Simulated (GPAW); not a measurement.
# Near-edge structure at the N K edge of Nb2N (P-3m1), part 2 of 2

What does one-electron theory with a core hole give for the N K edge of Nb2N (P-3m1)?

GPAW 26.7.0; X-ray absorption from dipole matrix elements to empty bands, plane-wave PAW LDA.

So far. Step 5 (Spectrum with XCH, N atom 3): Main maxima below 24 eV (height): 1.1 eV (2.88), 3.9 eV (1.78), 7.8 eV (0.75) and 10.5 eV (1.02).  Step 5 (Spectrum with XCH, N atom 3): The total-energy difference is 402.66 eV. One term is added: -7.76 eV, since the hole is spin-paired here and a spin-polarised one costs that much less in the free atom (computed apart). The photon energy is then 394.90 eV.

### Step 6. Spectrum with HCH, N atom 3

The holes are 7.3 Å apart. The data set carries half a charge, which charge=0 leaves uncompensated but for the background. Half a hole is Slater's transition state, a compromise that weakens the attraction. After the field has converged, empty bands are computed with the density fixed and the dipole matrix elements are summed.

Changed against the first core-hole run: core hole from full to half.

File xas.py:

```python
import numpy as np
from ase import Atoms
from ase.parallel import parprint, paropen
from gpaw import GPAW, PW, FermiDirac, Mixer, MixerDif, setup_paths
from gpaw.test import gen
setup_paths.insert(0, '.')
gen('N', name='hch1s', xcname='LDA', corehole=(1, 0, 0.5), write_xml=True)
from gpaw.mpi import world
world.barrier()

atoms = Atoms('Nb16N8',
    cell=[[-4.73613009, -2.73440598, -4.856693],
     [4.73613009, 2.73440598, -4.856693],
     [3.15742006, -5.46881197, -4.856693]],
    scaled_positions=[[0.66787667, 0.83454333, 0.75],
     [0.16787667, 0.33454333, 0.75],
     [0.91787667, 0.08454333, 0.25],
     [0.79287667, 0.45954333, 0],
     [0.29287667, 0.95954333, 0],
     [0.41787667, 0.58454333, 0.25],
     [0.04287667, 0.70954333, 0.5],
     [0.54287667, 0.20954333, 0.5],
     [0.70712333, 0.04045667, 0],
     [0.20712333, 0.54045667, 0],
     [0.95712333, 0.29045667, 0.5],
     [0.83212333, 0.66545667, 0.25],
     [0.33212333, 0.16545667, 0.25],
     [0.45712333, 0.79045667, 0.5],
     [0.08212333, 0.91545667, 0.75],
     [0.58212333, 0.41545667, 0.75],
     [0.75, 0.75, 0],
     [0.25, 0.25, 0],
     [0, 0, 0.5],
     [0.875, 0.375, 0.25],
     [0.375, 0.875, 0.25],
     [0.5, 0.5, 0.5],
     [0.125, 0.625, 0.75],
     [0.625, 0.125, 0.75]],
    pbc=True)
atoms.calc = calc = GPAW(legacy_gpaw=True, mode=PW(500, force_complex_dtype=True), xc='LDA', setups={16: 'hch1s'},
    kpts={'size': (3, 3, 3), 'gamma': True}, occupations=FermiDirac(0.1),
    charge=0, mixer=Mixer(0.1, 5, 50), maxiter=150,
    convergence={'density': 0.0001, 'eigenstates': 1e-6}, txt='scf.txt')
energy = atoms.get_potential_energy() + calc.get_reference_energy()
ef = calc.get_fermi_level()
out = dict(energy=energy, fermi=ef, forces=atoms.get_forces().tolist())
parprint(f'all-electron energy {energy:.4f} eV, Fermi level {ef:.4f} eV')
ev = np.array([[calc.get_eigenvalues(k, s) for k in range(len(calc.get_ibz_k_points()))] for s in range(calc.get_number_of_spins())])
out['homo'], out['lumo'], out['counts'] = ev[ev < ef].max(), ev[ev > ef].min(), sorted(set((ev < ef).sum((0, 2)).tolist()))
out['filled'] = (ev[:, 0] < ef).sum(1).tolist()

from ase.units import Ha
from gpaw.xas import dipole_matrix_elements
nb = int(calc.get_number_of_electrons() / 2) + 282
top, nb = nb, nb + 8 + nb // 12
nscf = calc.fixed_density(kpts={'size': (3, 3, 3), 'gamma': True}, nbands=nb,
    convergence={'bands': top, 'eigenstates': 5e-3}, maxiter=60, txt='nscf.txt')
cell = atoms.cell.array
ops = [cell.T @ U.T @ np.linalg.inv(cell.T) for U in nscf.wfs.kd.symmetry.op_scc]
E = np.arange(-6, 34, 0.1)
fwhm = np.interp(E, [4, 25], [0.9, 3.5])
Y, X, zero, highest = 0, 0, 1e9, 1e9
for spin in range(nscf.get_number_of_spins()):
    wfs = nscf.wfs
    mine = wfs.bd.get_slice()  # this rank's bands
    A = dipole_matrix_elements(wfs.setups[16])
    eps = np.zeros((wfs.kd.nibzkpts, nb))
    d = np.zeros((3, A.shape[1], wfs.kd.nibzkpts, nb), complex)
    for kpt in wfs.kpt_u:
        if kpt.s == spin and 16 in kpt.P_ani:
            eps[kpt.k, mine] = kpt.eps_n * Ha
            d[:, :, kpt.k, mine] = (kpt.weight * wfs.nspins / 2) ** 0.5 * np.inner(A, kpt.P_ani[16])
    world.sum(eps)
    world.sum(d)
    T = np.einsum('amkn,bmkn->abkn', d, d.conj()).real
    T = sum(np.einsum('ai,ijkn,bj->abkn', R, T, R) for R in ops) / len(ops)
    empty = eps > ef
    zero, highest = min(zero, eps[empty].min()), min(highest, eps[:, top - 1].min())
    lines = [(eps, T, empty)] if spin == 0 else lines + [(eps, T, empty)]
for eps, T, empty in lines:
    f = np.einsum('aakn->akn', T).reshape(3, -1)
    x = eps.ravel() - zero
    w = np.interp(x, E, fwhm) / 2.35482
    g = np.exp(-0.5 * ((E[:, None] - x) / w) ** 2) / (w * (2 * np.pi) ** 0.5)
    Y = Y + (f * empty.ravel()) @ g.T
    X = X + (f * ~empty.ravel()) @ g.T
out.update(E=E.round(2).tolist(), xas=Y.tolist(), xes=X.tolist(), zero=zero, valid=highest - zero, nk=len(eps), nb=nb)
for i in range(0, len(E), 10):
    parprint(f'{E[i]:7.2f}', *(f'{v:10.3e}' for v in Y[:, i]))
import json
with paropen('out.json', 'w') as f:
    json.dump(out, f)
```

Launch:

```bash
$ OMP_NUM_THREADS=1 mpirun -n 4 gpaw python xas.py
```

Run time: 6.8 min. Hardware: 4 MPI ranks of Intel Xeon Platinum 8488C (Sapphire Rapids), shared host; peak memory 0.76 GiB; 27 min of CPU time.

| E (eV) | first run | this run |
| --- | --- | --- |
| -2.0 | 0.00 | 0.00 |
| -1.0 | 0.01 | 0.00 |
| 0.0 | 0.89 | 0.50 |
| 1.0 | 2.85 | 2.00 |
| 2.0 | 1.82 | 2.10 |
| 3.0 | 1.56 | 1.60 |
| 4.0 | 1.77 | 1.88 |
| 5.0 | 1.38 | 1.66 |
| 6.0 | 0.68 | 0.99 |
| 7.0 | 0.58 | 0.60 |
| 8.0 | 0.74 | 0.75 |
| 9.0 | 0.70 | 0.67 |
| 10.0 | 0.97 | 0.90 |
| 11.0 | 0.96 | 0.99 |
| 12.0 | 0.76 | 0.80 |
| 13.0 | 0.74 | 0.75 |
| 14.0 | 0.75 | 0.78 |
| 15.0 | 0.66 | 0.69 |
| 16.0 | 0.62 | 0.63 |
| 17.0 | 0.58 | 0.59 |
| 18.0 | 0.48 | 0.49 |
| 19.0 | 0.45 | 0.42 |
| 20.0 | 0.52 | 0.46 |
| 21.0 | 0.61 | 0.54 |
| 22.0 | 0.67 | 0.61 |
| 23.0 | 0.70 | 0.64 |
| 24.0 | 0.71 | 0.65 |
| 25.0 | 0.73 | 0.66 |
| 26.0 | 0.76 | 0.69 |
| 27.0 | 0.79 | 0.72 |
| 28.0 | 0.79 | 0.75 |
| 29.0 | 0.76 | 0.73 |
| 30.0 | 0.71 | 0.69 |
| 31.0 | 0.69 | 0.65 |
| 32.0 | 0.70 | 0.65 |

Against the first run the r.m.s. difference is 20 %. A shift of +0.4 eV leaves 10 %. The highest intensity below 16 eV goes from 1.1 eV (2.88) to 1.5 eV (2.47).

### Step 7. Spectrum with XCH, N atom 3

This attempt departs from the first core-hole run: limit of SCF steps to 8.

xas.py: that of step 6 with these lines changed.

```diff
@@ -6,3 +6,3 @@
 setup_paths.insert(0, '.')
-gen('N', name='hch1s', xcname='LDA', corehole=(1, 0, 0.5), write_xml=True)
+gen('N', name='fch1s', xcname='LDA', corehole=(1, 0, 1), write_xml=True)
 from gpaw.mpi import world
@@ -39,5 +39,5 @@
     pbc=True)
-atoms.calc = calc = GPAW(legacy_gpaw=True, mode=PW(500, force_complex_dtype=True), xc='LDA', setups={16: 'hch1s'},
+atoms.calc = calc = GPAW(legacy_gpaw=True, mode=PW(500, force_complex_dtype=True), xc='LDA', setups={16: 'fch1s'},
     kpts={'size': (3, 3, 3), 'gamma': True}, occupations=FermiDirac(0.1),
-    charge=0, mixer=Mixer(0.1, 5, 50), maxiter=150,
+    charge=-1, mixer=Mixer(0.1, 5, 50), maxiter=8,
     convergence={'density': 0.0001, 'eigenstates': 1e-6}, txt='scf.txt')
```

The job ended after 89 s (4 MPI ranks; peak memory 0.42 GiB).

The step limit was set too low: the run stopped before it met its threshold, however near it may have come, and gives no result to build on.

### Step 8. With and without the hole

Both curves are counted from their own zero, so only the shift of weight within the empty states shows.

| E (eV) | no hole | XCH |
| --- | --- | --- |
| -2.0 | 0.00 | 0.00 |
| -1.0 | 0.00 | 0.01 |
| 0.0 | 0.43 | 0.89 |
| 1.0 | 1.36 | 2.85 |
| 2.0 | 1.84 | 1.82 |
| 3.0 | 1.46 | 1.56 |
| 4.0 | 1.99 | 1.77 |
| 5.0 | 1.85 | 1.38 |
| 6.0 | 1.28 | 0.68 |
| 7.0 | 0.70 | 0.58 |
| 8.0 | 0.78 | 0.74 |
| 9.0 | 0.68 | 0.70 |
| 10.0 | 0.91 | 0.97 |
| 11.0 | 1.01 | 0.96 |
| 12.0 | 0.84 | 0.76 |
| 13.0 | 0.78 | 0.74 |
| 14.0 | 0.82 | 0.75 |
| 15.0 | 0.74 | 0.66 |
| 16.0 | 0.67 | 0.62 |
| 17.0 | 0.62 | 0.58 |
| 18.0 | 0.52 | 0.48 |
| 19.0 | 0.43 | 0.45 |
| 20.0 | 0.44 | 0.52 |
| 21.0 | 0.51 | 0.61 |
| 22.0 | 0.58 | 0.67 |
| 23.0 | 0.61 | 0.70 |
| 24.0 | 0.61 | 0.71 |
| 25.0 | 0.62 | 0.73 |
| 26.0 | 0.65 | 0.76 |
| 27.0 | 0.69 | 0.79 |
| 28.0 | 0.71 | 0.79 |
| 29.0 | 0.71 | 0.76 |
| 30.0 | 0.69 | 0.71 |
| 31.0 | 0.65 | 0.69 |
| 32.0 | 0.62 | 0.70 |

With each curve scaled to its own mean, the area from −2 to 6 eV with the hole is 10.7 against 9.8, and the centre of weight from −1 to 20 eV moves by -0.6 eV (first and strongest maxima below 20 eV: 1.7 eV (1.89), 4.1 eV (2.01) and 10.8 eV (1.01) without the hole, 1.1 eV (2.88), 3.9 eV (1.78) and 10.5 eV (1.02) with it); the shape changes all the same, by 34 % r.m.s.

### Step 9. What came out

* absorber and edge: N K, atom 3 of the ground-state input (counted from 1)
* surroundings: 6 Nb at 2.18 Å (octahedral, site symmetry -3m)
* highest intensity below 16 eV: 1.1 eV above the zero, height 2.88
* photon energy of the zero, with the added terms: 394.9 eV (raw 402.7 eV; LDA puts this hole about 4 eV below PBE, itself good to a few eV)

**Reading.** The N K edge of atom 3, with 6 Nb at 2.18 Å (octahedral, site symmetry -3m), has its highest intensity of the first 16 eV at 1.1 eV above the zero, near 396 eV in photon energy (LDA puts this hole about 4 eV below PBE, itself good to a few eV), 2.9 times the mean level of the first 20 eV (Gaussian full width 0.9 eV up to 4 eV, rising linearly to 3.5 eV at 25 eV). With each curve scaled to its own mean, the area from −2 to 6 eV with the hole is 10.7 against 9.8, and the centre of weight from −1 to 20 eV moves by -0.6 eV (first and strongest maxima below 20 eV: 1.7 eV (1.89), 4.1 eV (2.01) and 10.8 eV (1.01) without the hole, 1.1 eV (2.88), 3.9 eV (1.78) and 10.5 eV (1.02) with it); the shape changes all the same, by 34 % r.m.s. Changing the core hole from full to half alters the shape by 20 % r.m.s., a modest effect on the whole. At the N K edge of atom 3 polarisation matters most near 4.9 eV, where the curves differ by 0.8 on this scale. The mesh is coarse (0.33 Å⁻¹ between points), so small maxima may be mesh ripples. The structure is a computed Materials Project entry and may be a hypothetical form.

[Logs are printed without paths, hosts, clocks, repeated set-up lines and the standing remarks that a program may print on its own settings, such as how far it seeks lower states.]

[Hosts, paths, dates, database ids (printed as entryN), source tags and the programs' standing remarks are cut or masked in the printed files.]

[Lists of maxima count a maximum above −3 eV only where it reaches 4 % of the highest in the window and stands out from its surroundings by 2 % of it (1.5 % where it reaches 55 %); shoulders and weaker maxima are passed over, and of the rest the first, up to two pre-edge ones and the few strongest are named.]
